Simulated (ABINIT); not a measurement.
Two runs on Diamond (Fd-3m, 2 atoms a cell).

```xyz
2
Lattice="0.0000 1.7834 1.7834 1.7834 0.0000 1.7834 1.7834 1.7834 0.0000" Properties=species:S:1:pos:R:3 pbc="T T T"
C     0.0000    0.0000    0.0000
C     0.8917    0.8917    0.8917
```

The cell and positions come from the Crystallography Open Database and are kept as given unless a step says otherwise.

The first (ABINIT, G0W0 on LDA, norm-conserving files, 6×6×6 mesh, 33 bands, screening to 130.6 eV, Godby-Needs plasmon pole) moved the gap on the mesh from 4.16 eV to 5.52 eV.

**Question.** What gap does the second give (ABINIT, evGW on LDA, norm-conserving files, 6×6×6 mesh, 33 bands, screening to 130.6 eV, Godby-Needs plasmon pole, carried to self-consistency)?

5.94 eV, that is +0.42 eV from the first. Updating W too weakens the screening and widens the gap further.

The 6×6×6 mesh is coarse for this cell, which bears on the long-range parts of exchange and screening.

In the updated screening the q = 0 part is built from Kohn-Sham bands under a rigid shift, the other q from the quasiparticle levels.

Wall times in the study that this comes from, which may hold more runs than are used here (ABINIT, LDA, C, 2 atoms, cutoff 37 Ha), all on 4 MPI ranks of Intel Xeon Platinum 8488C (Sapphire Rapids), shared host:

| run | k-mesh | bands | screening cutoff | frequencies | runs | wall time |
| --- | --- | --- | --- | --- | --- | --- |
| SCF | 10×10×10 | – | – | – | 1 | 2.9 s |
| states at fixed density | 6×6×6 | 41 | – | – | 1 | 3.1 s |
| screening | 6×6×6 | 33 | 4.8 Ha | plasmon pole | 1 | 4.1 s |
| G0W0 self-energy | 6×6×6 | 33 | 4.8 Ha | plasmon pole | 1 | 2 s |
| screening, one cycle | 6×6×6 | 33 | 4.8 Ha | plasmon pole | 6 | 1.5 to 4.1 s each |
| evGW self-energy, one cycle | 6×6×6 | 33 | 4.8 Ha | plasmon pole | 3 | 19 s each |

Each time is that of one step. Some steps read the files of earlier runs, which need not all be listed here.

[Paths, hosts, dates, memory and timing lines, banners, echoed tables and standing remarks are left out of the program output.]

[Logs are printed without paths, hosts, clocks, repeated set-up lines and the standing remarks that a program may print on its own settings, such as how far it seeks lower states.]

[Runs of the session that timed out or met a known fault of the program may be left out.]

[Hosts, paths, dates, database ids (printed as entryN), source tags and the programs' standing remarks are cut or masked in the printed files.]

[G0W0 gaps are taken among the corrected bands and points alone; a level outside them can change the order at an edge.]

[Where the unnamed code stands beside ABINIT at settings called matched, ABINIT's density can come from a denser mesh and the files from another edition; pairs whose starting gaps differed by over 0.03 eV were left out, so agreement reads better than it is.]
